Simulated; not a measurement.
## Ca_C in CaZnC2O6 (R-3), charge 0

Wanted: the geometry of Ca_C at charge 0 in CaZnC2O6 (R-3), and the states that it brings. We take a cell of 80 host atoms with 1 C taken out and 1 Ca put in.

Main program and level: unnamed code; plane-wave PAW DFT, PBEsol and r2SCAN; relaxation and single points of a defect supercell.

### 1. The starting structure

The cell holds 80 atoms: 9 Ca, 8 Zn, 15 C and 48 O. Its edges and angles: a = 11.991 Å, b = 11.991 Å, c = 11.991 Å, α = 47.3°, β = 47.3°, γ = 47.3°. It derives from CaZnC2O6 (space group R-3). Nearest the centre at fractional (0.379, 0.379, 0.879): Ca13 at 0.00 Å, O57 at 1.29 Å, O35 at 1.29 Å, O6 at 1.29 Å, Zn32 at 3.03 Å, Zn52 at 3.03 Å, Zn2 at 3.03 Å, O58 at 3.07 Å.

Structure file:

```xyz
80
Lattice="4.8097 2.7769 10.6271 -4.8097 2.7769 10.6271 0.0000 -5.5538 10.6271" Properties=species:S:1:pos:R:3 pbc="T T T"
Ca    0.0000    0.0000    0.0000
Zn    0.0000    0.0000    7.9703
C     0.0000    0.0000   12.0786
C     0.0000    0.0000    3.8620
O     1.6693   -0.3290    6.7419
O    -0.5497    1.6101    6.7419
O    -1.1195   -1.2811    6.7419
O    -1.6693    0.3290    9.1987
O     0.5497   -1.6101    9.1987
O     1.1195    1.2811    9.1987
Ca    0.0000   -2.7769    5.3136
Zn    0.0000   -2.7769   13.2839
Ca    0.0000   -2.7769   17.3922
C     0.0000   -2.7769    9.1756
O     1.6693   -3.1059   12.0555
O    -0.5497   -1.1668   12.0555
O    -1.1195   -4.0580   12.0555
O    -1.6693   -2.4479   14.5123
O     0.5497   -4.3870   14.5123
O     1.1195   -1.4957   14.5123
Ca   -2.4049    1.3884    5.3136
Zn   -2.4049    1.3884   13.2839
C    -2.4049    1.3884   17.3922
C    -2.4049    1.3884    9.1756
O    -0.7356    1.0595   12.0555
O    -2.9546    2.9986   12.0555
O    -3.5244    0.1073   12.0555
O    -4.0741    1.7174   14.5123
O    -1.8551   -0.2217   14.5123
O    -1.2853    2.6696   14.5123
Ca   -2.4049   -1.3884   10.6271
Zn   -2.4049   -1.3884   18.5974
C    -2.4049   -1.3884   22.7057
C    -2.4049   -1.3884   14.4891
O    -0.7356   -1.7174   17.3690
O    -2.9546    0.2217   17.3690
O    -3.5244   -2.6696   17.3690
O    -4.0741   -1.0595   19.8258
O    -1.8551   -2.9986   19.8258
O    -1.2853   -0.1073   19.8258
Ca    2.4049    1.3884    5.3136
Zn    2.4049    1.3884   13.2839
C     2.4049    1.3884   17.3922
C     2.4049    1.3884    9.1756
O     4.0741    1.0595   12.0555
O     1.8551    2.9986   12.0555
O     1.2853    0.1073   12.0555
O     0.7356    1.7174   14.5123
O     2.9546   -0.2217   14.5123
O     3.5244    2.6696   14.5123
Ca    2.4049   -1.3884   10.6271
Zn    2.4049   -1.3884   18.5974
C     2.4049   -1.3884   22.7057
C     2.4049   -1.3884   14.4891
O     4.0741   -1.7174   17.3690
O     1.8551    0.2217   17.3690
O     1.2853   -2.6696   17.3690
O     0.7356   -1.0595   19.8258
O     2.9546   -2.9986   19.8258
O     3.5244   -0.1073   19.8258
Ca    0.0000    2.7769   10.6271
Zn    0.0000    2.7769   18.5974
C     0.0000    2.7769   22.7057
C     0.0000    2.7769   14.4891
O     1.6693    2.4479   17.3690
O    -0.5497    4.3870   17.3690
O    -1.1195    1.4957   17.3690
O    -1.6693    3.1059   19.8258
O     0.5497    1.1668   19.8258
O     1.1195    4.0580   19.8258
Ca    0.0000    0.0000   15.9407
Zn    0.0000    0.0000   23.9110
C     0.0000    0.0000   28.0193
C     0.0000    0.0000   19.8027
O     1.6693   -0.3290   22.6826
O    -0.5497    1.6101   22.6826
O    -1.1195   -1.2811   22.6826
O    -1.6693    0.3290   25.1394
O     0.5497   -1.6101   25.1394
O     1.1195    1.2811   25.1394
```

Screening for the image-charge correction: ε∞ = (3.38, 3.38, 2.61), ε0 = (10.54, 10.54, 8.61), from a response run on this crystal (DFPT, PBEsol) at that run's own cell.

The cell's shortest repeat is 9.6 Å.

### 2. Relaxing the atoms, PBEsol

Each atom starts 0.05 Å or so off its site in a random direction: a symmetric start keeps its symmetry, and would miss off-centre moves and Jahn–Teller distortions. Forces are taken at one point at (¼, ¼, ¼).

Input file q0.relax/input.yaml:

```yaml
crystal:
  lattice:
    - [2.40485163, 1.38844172, 5.31355129]
    - [-2.40485163, 1.38844172, 5.31355129]
    - [0.0, -2.77688349, 5.31355127]
  atoms:
    - { symbol: Ca, position: [0.0, 0.0, 0.0] }
    - { symbol: Zn, position: [0.5, 0.5, 0.5] }
    - { symbol: C, position: [0.75772416, 0.75772416, 0.75772416] }
    - { symbol: C, position: [0.24227584, 0.24227584, 0.24227584] }
    - { symbol: O, position: [0.73051136, 0.03638481, 0.50192049] }
    - { symbol: O, position: [0.50192049, 0.73051136, 0.03638481] }
    - { symbol: O, position: [0.03638481, 0.50192049, 0.73051136] }
    - { symbol: O, position: [0.26948864, 0.96361519, 0.49807951] }
    - { symbol: O, position: [0.49807951, 0.26948864, 0.96361519] }
    - { symbol: O, position: [0.96361519, 0.49807951, 0.26948864] }
  supercell: [2, 2, 2]
  defects: [{ substitution: { at: 12, symbol: Ca } }]
basis:
  ecutwfc: 420
  xc_grid: 2
hamiltonian:
  xc: pbesol
kpoints:
  mp_grid: { grid: [1, 1, 1], shift: [0.25, 0.25, 0.25] }
scf:
  occupations: { method: fixed }
  max_iter: 60
output:
  forces: true
  charged_corrections: { epsilon: [3.38, 3.38, 2.61], static_epsilon: [10.54, 10.54, 8.61] }
relax:
  f_tol: 0.02
  max_steps: 80
  random_displacement: { amplitude: 0.05, seed: 681 }
checkpoint:
  write: "../q0.relax.run"
  compress: false
  write_wavefunctions: true
  write_every: 100000
```

The run is started by

```
dft run input.yaml --threads 4 --pin off --max-ram 7536MiB --backend cpu --events-out ev --progress --plain --runs-dir out
```

Numbers of over 12 decimals in the logs are rounded to 6 here.

The log of the run:

```text
[... repeated set-up lines and file paths are left out, and long positions are rounded to six places ...]
Engine: dft, aarch64-unknown-linux-gnu
Pseudopotentials: kind: paw
Pseudopotential: Ca, paw, valence charge 10, recommended cutoff 420 eV (normal), Ca.paw
Pseudopotential: Zn, paw, valence charge 12, recommended cutoff 420 eV (normal), Zn.paw
Pseudopotential: C, paw, valence charge 4, recommended cutoff 420 eV (normal), C.paw
Pseudopotential: O, paw, valence charge 6, recommended cutoff 420 eV (normal), O.paw
Functional definition: PBEsol
  exchange = pbesol_x
  correlation = pbesol_c
Crystal: 80 atoms, lattice volume = 851.613 Å³
Basis set: ecut = 420 eV, 16631 PW (Γ), exchange–correlation on 162×162×162 points (8 copies of the dense FFT grid, shifted against one another)
Bands: 347, of which v1, the nominal top of the filled ones, is band 267 counted from 1 (266 counted from 0)
Symmetry: 1 space group operations
k-points: 1
Non-local potential: Ca, projectors of the file, l = 0: 3, l = 1: 2, l = 2: 2
Non-local potential: Zn, projectors of the file, l = 0: 2, l = 1: 2, l = 2: 3, l = 3: 1
Non-local potential: C, projectors of the file, l = 0: 2, l = 1: 2, l = 2: 1
Non-local potential: O, projectors of the file, l = 0: 2, l = 1: 2, l = 2: 1
PAW form: soft (Blöchl's): semilocal exchange-correlation on the pseudo side does not see the compensation charge
PAW frozen core: Ca, regenerated for the run's functional, and the local potential with it (the file was generated under x = pbe(κ = 0.804, μ = 0.219515), c = pbe(β = 0.066725))
PAW frozen core: Zn, regenerated for the run's functional, and the local potential with it (the file was generated under x = pbe(κ = 0.804, μ = 0.219515), c = pbe(β = 0.066725))
PAW frozen core: C, regenerated for the run's functional, and the local potential with it (the file was generated under x = pbe(κ = 0.804, μ = 0.219515), c = pbe(β = 0.066725))
PAW frozen core: O, regenerated for the run's functional, and the local potential with it (the file was generated under x = pbe(κ = 0.804, μ = 0.219515), c = pbe(β = 0.066725))
PAW one-centre angular grid: Ca, 110 points (default); XC on 64 Gauss nodes
PAW one-centre angular grid: Zn, 590 points (default); XC on 64 Gauss nodes
PAW one-centre angular grid: C, 110 points (default); XC on 64 Gauss nodes
PAW one-centre angular grid: O, 110 points (default); XC on 64 Gauss nodes
Initial density: superposition of atomic densities (neutral atoms: chi_scale 0, normalization atom), corrected by the library's trained network
Initial wavefunctions: pseudopotential atomic-orbital guess
Functional: x = pbesol(κ = 0.804, μ = 0.123457), c = pbesol(β = 0.046)
[...]
SCF iter  26: F=-73004.673463 eV  HF=-73004.673464 eV  |F-HF|=1.00e-6  |Δ(HF+E_count)|=   3.86e-7  Δρ=1.26e-5  dr2=1.23e-6  ethr=1.87e-9  ⟨swp⟩=2.0  Hψ=890  notcnv=0
SCF 1 converged in 26 iterations: F = -73004.673463 eV  dr2 = 1.23e-6
[...]
relax step   1: F+E_penalty+E_count = -73004.67346272 eV  Δ(F+E_penalty+E_count) = +0.000e0 eV  max|allowed force component| = 3.914e1 eV/Å  Δτ_max = 0.0000 Å  (26 SCF iters, dr2 threshold 1.00e-5 eV, accepted)
[...]
relax step   2: F+E_penalty+E_count = -73022.08122747 eV  Δ(F+E_penalty+E_count) = -1.741e1 eV  max|allowed force component| = 2.204e1 eV/Å  Δτ_max = 0.1985 Å  (11 SCF iters, dr2 threshold 1.00e-4 eV, accepted)
[...]
relax step   5: F+E_penalty+E_count = -73036.90379280 eV  Δ(F+E_penalty+E_count) = -1.488e0 eV  max|allowed force component| = 6.954e-1 eV/Å  Δτ_max = 0.1959 Å  (50 SCF iters, dr2 threshold 1.00e-4 eV, accepted)
[...]
Step failed. What follows is not a result of the run: it is the report of the last solve that finished, which converged after 50 SCF iterations.
Free energy (F): -73036.903793 eV
Harris-Foulkes:  -73036.903811 eV  (|F-HF|=1.81e-5)
Internal energy: -73036.903793 eV  (E = F + TS)
E sigma→0 (E₀):  -73036.903793 eV
Fermi energy:    6.144685 eV
--- Per-component energies (eV) ---
  E_band       = -1920.373914
  E_kinetic    = 13348.330425
  E_local      = -40178.907851  (includes V_loc(G=0)·N_el)
  E_nonlocal   = 8308.289445
  E_hartree    = 14791.185269
  E_xc         = -6491.198478
  E_vxc        = -7292.733140  (∫ρ·V_xc dr)
  E_paw        = -30679.057361  (= ΣΔE_a)
  E_vpaw       = -5687.847031  (= ΣTr[D̂ρ^β])
  E_aug_tail   = 0.115675  (compensation charges beyond the density's cutoff)
  E_ewald      = -32145.119232
  E_core_change = 9.458315  (= ΣΔE_core)
  E_smearing   = -0.000000  (= −TS)
  E_closure    = -0.000000  (closes the sum)
  Σ components = -73036.903793   (vs F -73036.903793, Δ=0.00e0)
--- Forces (eV/Å), atoms counted from 1 ---
  atom   1  Ca     0.01771353     0.02885224     0.02721157
  atom   2  Zn    -0.04158261    -0.00986627     0.05739698
  [... 3 atoms left out ...]
  atom   6  O     -0.23937534    -0.68167759    -0.19742853
  [... 3 atoms left out ...]
  atom  10  O     -0.11738908     0.18869611    -0.15064990
  [... 2 atoms left out ...]
  atom  13  Ca     0.01993044     0.10821677     0.69538407
  [... 18 atoms left out ...]
  atom  32  Zn     0.21822841     0.28715134    -0.27819149
  [... 2 atoms left out ...]
  atom  35  O     -0.62453257     0.32136995     0.15731147
  [... 3 atoms left out ...]
  atom  39  O      0.28907355    -0.19736359    -0.06558762
  [... 12 atoms left out ...]
  atom  52  Zn    -0.13747757     0.03744525     0.03432719
  [... 4 atoms left out ...]
  atom  57  O      0.45316896    -0.23053677    -0.44410264
  atom  58  O      0.27131418    -0.46322561    -0.20524547
  [... 22 atoms left out ...]
  max |Σ_I F_I| component: 3.15e-3 eV/Å
--- Band table (eV) ---
  k-point 0: bands = ["-32.2589", "-32.1910", "-32.1344", "-32.1188", [... 339 left out ...] "15.7637", "15.8431", "15.9300", "16.0626"]
End of that report.
Error: did not converge after 60 iterations: dr2 = 1.64e0 (threshold 3.02e-5), under the density mixer `msr1`, which `scf.mixing.algorithm: auto` chose by the deck's other keys (type `scf.mixing.algorithm: msr1` to keep it); [...]
```

Wall time 3.9 min (4 threads of Arm Neoverse V1, shared host); peak memory 1.8 GiB.

No converged result was reached; the numbers in the log don't describe the system.

The program's message: “Error: did not converge after 60 iterations: dr2 = 1.64e0 (threshold 3.02e-5), under the density mixer `msr1`, which `scf.mixing.algorithm: auto` chose by the deck's other keys (type `scf.mixing.algor …”

[end of part 1 of 3]

[Logs are printed without paths, hosts, clocks, repeated set-up lines and the standing remarks that a program may print on its own settings, such as how far it seeks lower states.]

[Hosts, paths, dates, database ids (printed as entryN), source tags and the programs' standing remarks are cut or masked in the printed files.]

[A defect's name tells the site on which it was built; relaxed atoms can leave that site.]

[For some hosts the program warned that the k-mesh of the response run may be too coarse for force constants and the static dielectric constant; such warnings are not shown here.]
